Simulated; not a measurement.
**Cl_N in GaN (P6_3mc), charge +2**

How does the lattice of GaN (P6_3mc) respond to Cl_N at charge +2, and which states lie at the filling edge? The model is a cell of 72 host atoms with 1 N taken out and 1 Cl put in.

Calculated with an electronic-structure code; plane-wave PAW DFT, r2SCAN; relaxation and single points of a defect supercell at fixed charge in a uniform background.

### 1. Starting point

The cell holds 72 atoms: 36 Ga, 35 N and 1 Cl. Its edges and angles: a = 9.550 Å, b = 9.550 Å, c = 10.368 Å, α = 90.0°, β = 90.0°, γ = 120.0°. It derives from GaN (space group P6_3mc). Nearest the centre at fractional (0.556, 0.444, 0.438): Cl35 at 0.00 Å, Ga26 at 1.95 Å, Ga58 at 1.95 Å, Ga34 at 1.95 Å, Ga33 at 1.95 Å, N28 at 3.18 Å, N32 at 3.18 Å, N60 at 3.18 Å. The cell carries charge +2.

Coordinates:

```xyz
72
Lattice="9.5498 0.0000 0.0000 -4.7749 8.2704 0.0000 0.0000 0.0000 10.3677" Properties=species:S:1:pos:R:3 pbc="T T T"
Ga    1.5916    0.9189    2.5873
Ga    0.0000    1.8379    5.1792
N     1.5916    0.9189    4.5405
N     0.0000    1.8379    1.9486
Ga    1.5916    0.9189    7.7711
Ga    0.0000    1.8379   10.3630
N     1.5916    0.9189    9.7243
N     0.0000    1.8379    7.1324
Ga    0.0000    3.6757    2.5873
Ga   -1.5916    4.5947    5.1792
N     0.0000    3.6757    4.5405
N    -1.5916    4.5947    1.9486
Ga    0.0000    3.6757    7.7711
Ga   -1.5916    4.5947   10.3630
N     0.0000    3.6757    9.7243
N    -1.5916    4.5947    7.1324
Ga   -1.5916    6.4325    2.5873
Ga   -3.1833    7.3515    5.1792
N    -1.5916    6.4325    4.5405
N    -3.1833    7.3515    1.9486
Ga   -1.5916    6.4325    7.7711
Ga   -3.1833    7.3515   10.3630
N    -1.5916    6.4325    9.7243
N    -3.1833    7.3515    7.1324
Ga    4.7749    0.9189    2.5873
Ga    3.1833    1.8379    5.1792
N     4.7749    0.9189    4.5405
N     3.1833    1.8379    1.9486
Ga    4.7749    0.9189    7.7711
Ga    3.1833    1.8379   10.3630
N     4.7749    0.9189    9.7243
N     3.1833    1.8379    7.1324
Ga    3.1833    3.6757    2.5873
Ga    1.5916    4.5947    5.1792
Cl    3.1833    3.6757    4.5405
N     1.5916    4.5947    1.9486
Ga    3.1833    3.6757    7.7711
Ga    1.5916    4.5947   10.3630
N     3.1833    3.6757    9.7243
N     1.5916    4.5947    7.1324
Ga    1.5916    6.4325    2.5873
Ga    0.0000    7.3515    5.1792
N     1.5916    6.4325    4.5405
N     0.0000    7.3515    1.9486
Ga    1.5916    6.4325    7.7711
Ga    0.0000    7.3515   10.3630
N     1.5916    6.4325    9.7243
N     0.0000    7.3515    7.1324
Ga    7.9582    0.9189    2.5873
Ga    6.3665    1.8379    5.1792
N     7.9582    0.9189    4.5405
N     6.3665    1.8379    1.9486
Ga    7.9582    0.9189    7.7711
Ga    6.3665    1.8379   10.3630
N     7.9582    0.9189    9.7243
N     6.3665    1.8379    7.1324
Ga    6.3665    3.6757    2.5873
Ga    4.7749    4.5947    5.1792
N     6.3665    3.6757    4.5405
N     4.7749    4.5947    1.9486
Ga    6.3665    3.6757    7.7711
Ga    4.7749    4.5947   10.3630
N     6.3665    3.6757    9.7243
N     4.7749    4.5947    7.1324
Ga    4.7749    6.4325    2.5873
Ga    3.1833    7.3515    5.1792
N     4.7749    6.4325    4.5405
N     3.1833    7.3515    1.9486
Ga    4.7749    6.4325    7.7711
Ga    3.1833    7.3515   10.3630
N     4.7749    6.4325    9.7243
N     3.1833    7.3515    7.1324
```

Known beforehand: the electronic dielectric constant, (5.83, 5.83, 6.02), and the static one, (10.10, 10.10, 11.19), computed on the host (DFPT, PBEsol, on the r2SCAN cell), and a cell off the functional's own equilibrium shifts the ionic part.

The cell's shortest repeat is 9.5 Å.

### 2. Relaxing the atoms, r2SCAN

Each atom starts 0.05 Å or so off its site in a random direction: a symmetric start keeps its symmetry, and would miss off-centre moves and Jahn–Teller distortions. Forces are taken at one point at (¼, ¼, ¼). The cell holds 2 electrons fewer than the neutral one, with a uniform background that keeps it neutral on the whole.

The input, qp2.relax/input.yaml:

```yaml
crystal:
  lattice:
    - [3.18327254, 0.0, 0.0]
    - [-1.59163627, 2.75679489, 0.0]
    - [0.0, 0.0, 5.18383161]
  atoms:
    - { symbol: Ga, position: [0.66666667, 0.33333333, 0.49910624] }
    - { symbol: Ga, position: [0.33333333, 0.66666667, 0.99910624] }
    - { symbol: "N", position: [0.66666667, 0.33333333, 0.87589376] }
    - { symbol: "N", position: [0.33333333, 0.66666667, 0.37589376] }
  supercell: [3, 3, 2]
  defects: [{ substitution: { at: 34, symbol: Cl } }]
total_charge: 2
basis:
  ecutwfc: 500
  xc_grid: 2
hamiltonian:
  xc: r2scan
  pseudopotentials: { kind: paw, paw: { folder: soft_1 } }
kpoints:
  mp_grid: { grid: [1, 1, 1], shift: [0.25, 0.25, 0.25] }
scf:
  occupations: { method: fixed }
  max_iter: 60
output:
  forces: true
  charged_corrections: { epsilon: [5.83, 5.83, 6.02], static_epsilon: [10.1, 10.1, 11.19] }
relax:
  f_tol: 0.02
  max_steps: 80
  random_displacement: { amplitude: 0.05, seed: 6349 }
checkpoint:
  write: "../qp2.relax.run"
  compress: false
  write_wavefunctions: true
  write_every: 100000
```

Command:

```
dft run input.yaml --threads 4 --pin off --max-ram 15073MiB --backend cpu --events-out ev --progress --plain --runs-dir out
```

Numbers of over 12 decimals in the logs are rounded to 6 here.

What it wrote:

```text
[... repeated set-up lines and file paths are left out, and long positions are rounded to six places ...]
Engine: dft, x86_64-unknown-linux-gnu
Pseudopotentials: kind: paw
Pseudopotential: Ga, paw, valence charge 13, recommended cutoff 500 eV (meta_gga), soft_1/Ga.paw
Pseudopotential: N, paw, valence charge 5, recommended cutoff 500 eV (meta_gga), soft_1/N.paw
Pseudopotential: Cl, paw, valence charge 7, recommended cutoff 500 eV (meta_gga), soft_1/Cl.paw
Functional definition: r2SCAN
  parameter k0 = 0.174
  parameter k1 = 0.065
  parameter a1 = 4.9479
  exchange = r2scan_x(k0 = k0, k1 = k1, a1 = a1)
  correlation = r2scan_c
Crystal: 72 atoms, lattice volume = 818.845 Å³
Basis set: ecut = 500 eV, 20899 PW (Γ), exchange–correlation on 144×144×160 points (8 copies of the dense FFT grid, shifted against one another)
Bands: 396, of which v1, the nominal top of the filled ones, is band 324 counted from 1 (323 counted from 0)
Symmetry: 1 space group operations
k-points: 1
Non-local potential: Ga, projectors of the file, l = 0: 2, l = 1: 2, l = 2: 3, l = 3: 1
Non-local potential: N, projectors of the file, l = 0: 2, l = 1: 2, l = 2: 1
Non-local potential: Cl, projectors of the file, l = 0: 2, l = 1: 2, l = 2: 1
PAW form: soft (Blöchl's): semilocal exchange-correlation on the pseudo side does not see the compensation charge
PAW frozen core: Ga, regenerated for the run's functional (the file was generated under x = pbe(κ = 0.804, μ = 0.219515), c = pbe(β = 0.066725))
PAW frozen core: N, regenerated for the run's functional (the file was generated under x = pbe(κ = 0.804, μ = 0.219515), c = pbe(β = 0.066725))
PAW frozen core: Cl, regenerated for the run's functional (the file was generated under x = pbe(κ = 0.804, μ = 0.219515), c = pbe(β = 0.066725))
PAW one-centre angular grid: Ga, 590 points (default); XC on 160 Gauss nodes
PAW one-centre angular grid: N, 302 points (default); XC on 160 Gauss nodes
PAW one-centre angular grid: Cl, 302 points (default); XC on 160 Gauss nodes
Initial density: superposition of atomic densities (chi_scale 0.1, normalization cell, long waves kept (reshape's long-wave potential 0.11 eV rms))
Initial wavefunctions: pseudopotential atomic-orbital guess
Functional: x = r2scan, c = r2scan; τ floored in thin density (d = 2e-4 eV/Å³)
SCF iter   1: F=—  HF=-151089.673256 eV  |F-HF|=—  |Δ(HF+E_count)|=         —  Δρ=1.27e-1  dr2=1.17e2  dr2_τ=1.04e1  ethr=3.10e-3  ⟨swp⟩=4.0  Hψ=1041  notcnv=0  defer=68
preconditioner: auto → Resta (q_TF=auto, 2.624 Å⁻¹)  ε∞=4.3  [insulator: Δε(μ)=4.575 eV  Ē_g=18.200 eV  n_scr=236 (ndim 8)  ℏωp=33.0 eV  f_vac=0.000  ε∞_Penn≈4.3]
SCF iter   2: F=—  HF=-151062.505543 eV  |F-HF|=—  |Δ(HF+E_count)|=    2.72e1  Δρ=5.47e-2  dr2=1.71e1  dr2_τ=1.52e0  ethr=3.10e-3  ⟨swp⟩=5.0  Hψ=781  notcnv=0  defer=68
SCF iter   3: F=—  HF=-151061.991931 eV  |F-HF|=—  |Δ(HF+E_count)|=   5.14e-1  Δρ=1.86e-2  dr2=2.34e0  dr2_τ=1.57e-1  ethr=2.63e-3  ⟨swp⟩=4.0  Hψ=561  notcnv=0  defer=68
SCF iter   4: F=—  HF=-151061.801752 eV  |F-HF|=—  |Δ(HF+E_count)|=   1.90e-1  Δρ=4.62e-3  dr2=1.18e-1  dr2_τ=5.76e-3  ethr=3.60e-4  ⟨swp⟩=4.0  Hψ=764  notcnv=0  defer=70
SCF iter   5: F=—  HF=-151061.863028 eV  |F-HF|=—  |Δ(HF+E_count)|=   6.13e-2  Δρ=1.30e-3  dr2=1.49e-2  dr2_τ=1.14e-3  ethr=1.83e-5  ⟨swp⟩=4.0  Hψ=660  notcnv=0  defer=70
SCF iter   6: F=—  HF=-151061.858880 eV  |F-HF|=—  |Δ(HF+E_count)|=   4.15e-3  Δρ=5.24e-4  dr2=2.24e-3  dr2_τ=1.79e-4  ethr=2.30e-6  ⟨swp⟩=3.0  Hψ=658  notcnv=0  defer=70
SCF iter   7: F=—  HF=-151061.858651 eV  |F-HF|=—  |Δ(HF+E_count)|=   2.29e-4  Δρ=1.46e-4  dr2=1.72e-4  dr2_τ=1.38e-5  ethr=3.46e-7  ⟨swp⟩=3.0  Hψ=723  notcnv=0  defer=70
SCF iter   8: F=—  HF=-151061.858700 eV  |F-HF|=—  |Δ(HF+E_count)|=   4.88e-5  Δρ=6.41e-5  dr2=2.86e-5  dr2_τ=3.91e-6  ethr=2.65e-8  ⟨swp⟩=2.0  Hψ=653  notcnv=0  defer=70
SCF iter   9: F=-151061.858702 eV  HF=-151061.858705 eV  |F-HF|=2.48e-6  |Δ(HF+E_count)|=   4.56e-6  Δρ=2.31e-5  dr2=5.11e-6  dr2_τ=3.67e-7  ethr=1.54e-9  ⟨swp⟩=4.0  Hψ=1306  notcnv=0
SCF 1 converged in 9 iterations: F = -151061.858702 eV  dr2 = 5.11e-6
  greatest PAW one-centre occupation: 0.994 electrons in one spin orbital (limit 2), on the Ga atom at site 33 (counted from 0), in its partial waves of l = 2
relax step   1: F+E_penalty+E_count = -151061.85870219 eV  Δ(F+E_penalty+E_count) = +0.000e0 eV  max|allowed force component| = 1.271e1 eV/Å  Δτ_max = 0.0000 Å  (9 SCF iters, dr2 threshold 1.00e-5 eV, accepted)
[... the SCF cycles and remarks between the steps are left out from here to the last step ...]
relax step   2: F+E_penalty+E_count = -151068.29762353 eV  Δ(F+E_penalty+E_count) = -6.439e0 eV  max|allowed force component| = 5.109e0 eV/Å  Δτ_max = 0.1949 Å  (7 SCF iters, dr2 threshold 1.00e-4 eV, accepted)
relax step   3: F+E_penalty+E_count = -151070.64531448 eV  Δ(F+E_penalty+E_count) = -2.348e0 eV  max|allowed force component| = 1.696e0 eV/Å  Δτ_max = 0.2000 Å  (7 SCF iters, dr2 threshold 1.00e-4 eV, accepted)
relax step   4: F+E_penalty+E_count = -151070.89194823 eV  Δ(F+E_penalty+E_count) = -2.466e-1 eV  max|allowed force component| = 1.014e-1 eV/Å  Δτ_max = 0.1404 Å  (6 SCF iters, dr2 threshold 1.00e-4 eV, accepted)
relax step   5: F+E_penalty+E_count = -151070.89410351 eV  Δ(F+E_penalty+E_count) = -2.155e-3 eV  max|allowed force component| = 2.037e-2 eV/Å  Δτ_max = 0.0101 Å  (6 SCF iters, dr2 threshold 6.43e-7 eV, accepted)
SCF iter   1: F=—  HF=-151070.893645 eV  |F-HF|=—  |Δ(HF+E_count)|=         —  Δρ=1.93e-4  dr2=1.14e-4  dr2_τ=1.73e-4  ethr=1.45e-7  ⟨swp⟩=4.0  Hψ=895  notcnv=0  defer=70
SCF iter   2: F=—  HF=-151070.893711 eV  |F-HF|=—  |Δ(HF+E_count)|=   6.65e-5  Δρ=9.70e-5  dr2=2.51e-5  dr2_τ=3.70e-7  ethr=1.77e-8  ⟨swp⟩=2.0  Hψ=726  notcnv=0  defer=67
SCF iter   3: F=—  HF=-151070.894232 eV  |F-HF|=—  |Δ(HF+E_count)|=   5.20e-4  Δρ=1.35e-5  dr2=1.53e-6  dr2_τ=1.41e-7  ethr=3.87e-9  ⟨swp⟩=2.0  Hψ=650  notcnv=0  defer=67
SCF iter   4: F=—  HF=-151070.894232 eV  |F-HF|=—  |Δ(HF+E_count)|=   4.84e-7  Δρ=7.17e-6  dr2=3.59e-7  dr2_τ=5.40e-8  ethr=2.36e-10  ⟨swp⟩=2.0  Hψ=652  notcnv=0  defer=67
SCF iter   5: F=-151070.894232 eV  HF=-151070.894232 eV  |F-HF|=1.53e-8  |Δ(HF+E_count)|=   1.29e-8  Δρ=3.28e-6  dr2=9.34e-8  dr2_τ=1.54e-9  ethr=1.54e-11  ⟨swp⟩=4.0  Hψ=1068  notcnv=0
SCF 6 converged in 5 iterations: F = -151070.894232 eV  dr2 = 9.34e-8
relax step   6: F+E_penalty+E_count = -151070.89423214 eV  Δ(F+E_penalty+E_count) = -1.286e-4 eV  max|allowed force component| = 9.652e-3 eV/Å  Δτ_max = 0.0016 Å  (5 SCF iters, accepted)
NSCF: frozen V_eff on 1 k-points
the band table was solved once a step of the walk had ended and its energy, with any forces and stress, was formed, with the checks that follow a solve (1509 applications of the Hamiltonian). They found nothing against the state; [...]
iter 1 solved again at ethr=1.44e-11 eV; its pass at ethr=3.10e-3 eV (dr2=9.34e-8 eV) is discarded
SCF iter   1: F=—  HF=-151070.894232 eV  |F-HF|=—  |Δ(HF+E_count)|=         —  Δρ=3.28e-6  dr2=9.34e-8  dr2_τ=1.54e-9  ethr=1.44e-11  ⟨swp⟩=1.0  Hψ=1101  notcnv=0
SCF iter   2: F=-151070.894232 eV  HF=-151070.894232 eV  |F-HF|=1.75e-9  |Δ(HF+E_count)|=  6.98e-10  Δρ=1.82e-6  dr2=3.29e-8  dr2_τ=8.43e-10  ethr=1.44e-11  ⟨swp⟩=3.0  Hψ=1040  notcnv=0
SCF 7 converged in 2 iterations: F = -151070.894232 eV  dr2 = 3.29e-8
NSCF: frozen V_eff on 1 k-points
the band table was solved once a step of the walk had ended and its energy, with any forces and stress, was formed, with the checks that follow a solve (1130 applications of the Hamiltonian). They found nothing against the state; [...]
SCF converged after 2 iterations
Free energy (F): -151070.894232 eV
Harris-Foulkes:  -151070.894232 eV  (|F-HF|=1.75e-9)
Internal energy: -151070.894232 eV  (E = F + TS)
E sigma→0 (E₀):  -151070.894232 eV
Fermi energy:    9.295255 eV
--- Per-component energies (eV) ---
  E_band       = -475.605000
  E_kinetic    = 8669.529043
  E_local      = -51211.033584  (includes V_loc(G=0)·N_el)
  E_nonlocal   = -1916.515634
  E_hartree    = 32512.047481
  E_xc         = -4203.419100
  E_vxc        = -5067.026851  (∫ρ·V_xc dr)
  E_paw        = -77623.747476  (= ΣΔE_a)
  E_vpaw       = -16249.450469  (= ΣTr[D̂ρ^β])
  E_aug_tail   = 0.000972  (compensation charges beyond the density's cutoff)
  E_vtau       = 274.795839  (kinetic-family band-sum trace: ∫τ·v_τ [+ j·A + Jᵃ·Aᵃ] dr)
  E_ewald      = -57273.074408
  E_core_change = -24.681527  (= ΣΔE_core)
  E_smearing   = -0.000000  (= −TS)
  E_closure    = -0.000000  (closes the sum)
  E_deformation_potential = 36.455699  (in the stress; not in F)
  Σ components = -151070.894232   (vs F -151070.894232, Δ=0.00e0)
--- Forces (eV/Å), atoms counted from 1 ---
  atom   1  Ga     0.00106815     0.00198444    -0.00073890
  atom   2  Ga     0.00067746    -0.00049767     0.00187172
  [... 23 atoms left out ...]
  atom  26  Ga    -0.00216340    -0.00169489     0.00317601
  [... 1 atom left out ...]
  atom  28  N     -0.00076162    -0.00026250     0.00285045
  [... 3 atoms left out ...]
  atom  32  N      0.00166920     0.00098474    -0.00017558
  atom  33  Ga     0.00190634    -0.00044229     0.00168103
  atom  34  Ga    -0.00973630     0.00502770     0.00551981
  atom  35  Cl     0.00487467    -0.00228336    -0.00076394
  atom  36  N      0.00010364    -0.00039521     0.00116299
  [... 21 atoms left out ...]
  atom  58  Ga    -0.00025705     0.00270217     0.00040182
  [... 1 atom left out ...]
  atom  60  N     -0.00178269     0.00074678     0.00206016
  [... 3 atoms left out ...]
  atom  64  N      0.00105161    -0.00018236     0.00125765
  [... 8 atoms left out ...]
  max |Σ_I F_I| component: 4.91e-3 eV/Å
--- Charged-cell corrections in eV (Makov–Payne, q = +2.000 e, ε = [10.100, 10.100, 11.190]) ---
  F (periodic)     = -151070.894232  (uncorrected; the corrections below are reported, never added to it)
  E_corr1          = +0.839508  (monopole, q²α_M/2ε̄L, of the cell on which ε is isotropic)
  F Makov-Payne    = -151070.054724  (F + E_corr1; no measured alignment; for a localised charge, not one spread in a band: unchecked)
  no potential alignment in this run, which stands beside a crystal: run the host's input off dft write-host-input, and read the two finished runs by dft place-levels (neither reads a slab, a wire or a sheet, whose cell leaves a vacuum)
--- Band table (eV) ---
  k-point 0: bands = ["-8.7968", "-7.0648", "-6.9056", "-6.8795", [... 388 left out ...] "18.6844", "18.7444", "18.8255", "18.9774"]
--- Relaxed structure (6 steps of the walk, 6 accepted, 0 SCFs on fresh bases) ---
  F+E_penalty+E_count = -151070.89423214 eV   max|allowed force component| = 9.652e-3 eV/Å
  atoms:
    - { symbol: Ga, position: [0.221406, 0.111192, 0.247151] }
    - { symbol: Ga, position: [0.109158, 0.222333, 0.500822] }
    [... 23 atoms left out ...]
    - { symbol: Ga, position: [0.422883, 0.180941, 0.512776] }
    [... 1 atom left out ...]
    - { symbol: N, position: [0.442275, 0.218446, 0.182825] }
    [... 3 atoms left out ...]
    - { symbol: N, position: [0.443170, 0.220249, 0.692128] }
    - { symbol: Ga, position: [0.555770, 0.444881, 0.201743] }
    - { symbol: Ga, position: [0.423315, 0.577364, 0.512911] }
    - { symbol: Cl, position: [0.555622, 0.445003, 0.433286] }
    - { symbol: N, position: [0.442600, 0.558047, 0.182986] }
    [... 21 atoms left out ...]
    - { symbol: Ga, position: [0.819723, 0.577771, 0.512798] }
    [... 1 atom left out ...]
    - { symbol: N, position: [0.782203, 0.558356, 0.182830] }
    [... 3 atoms left out ...]
    - { symbol: N, position: [0.780416, 0.557490, 0.692140] }
    [... 8 atoms left out ...]
```

It took 1.9 min on 4 threads of Intel Xeon 6975P-C (Granite Rapids), shared host; peak memory 2.9 GiB.

Relaxation path:

```
step  energy less that of the first step (eV)  largest force component (eV/Å)
   1                                   0.0000                         12.7069
   2                                  -6.4389                          5.1086
   3                                  -8.7866                          1.6960
   4                                  -9.0332                          0.1014
   5                                  -9.0354                          0.0204
   6                                  -9.0355                          0.0097
```

The atoms that moved most (Å, from the sites as typed, ahead of the random displacement, the mean shift of all atoms taken out):

```
atom      dx      dy      dz  length
Ga33   0.004  -0.002  -0.491   0.491
Ga34  -0.302   0.174   0.143   0.377
Ga58   0.299   0.178   0.142   0.375
Ga26  -0.005  -0.347   0.142   0.375
Ga38  -0.045   0.026  -0.063   0.082
Ga62   0.040   0.027  -0.065   0.081
Ga30  -0.003  -0.048  -0.065   0.080
 N28   0.001  -0.037  -0.048   0.061
```

The largest force component ends at 0.0097 eV/Å, within the tolerance of 0.02 eV/Å. The energy fell by 9.04 eV, counted from the randomly displaced start.

Neighbours of Cl35 at the end:

```
atom  distance (Å)
Ga26         2.334
Ga58         2.335
Ga34         2.339
Ga33         2.401
 N59         3.195
 N27         3.195
 N36         3.198
 N67         3.201
  N3         3.201
 N28         3.202
 N60         3.202
 N11         3.204
 N43         3.205
```

[end of part 1 of 2]

[Logs are printed without paths, hosts, clocks, repeated set-up lines and the standing remarks that a program may print on its own settings, such as how far it seeks lower states.]

[Hosts, paths, dates, database ids (printed as entryN), source tags and the programs' standing remarks are cut or masked in the printed files.]

[A defect's name tells the site on which it was built; relaxed atoms can leave that site.]

[For some hosts the program warned that the k-mesh of the response run may be too coarse for force constants and the static dielectric constant; such warnings are not shown here.]
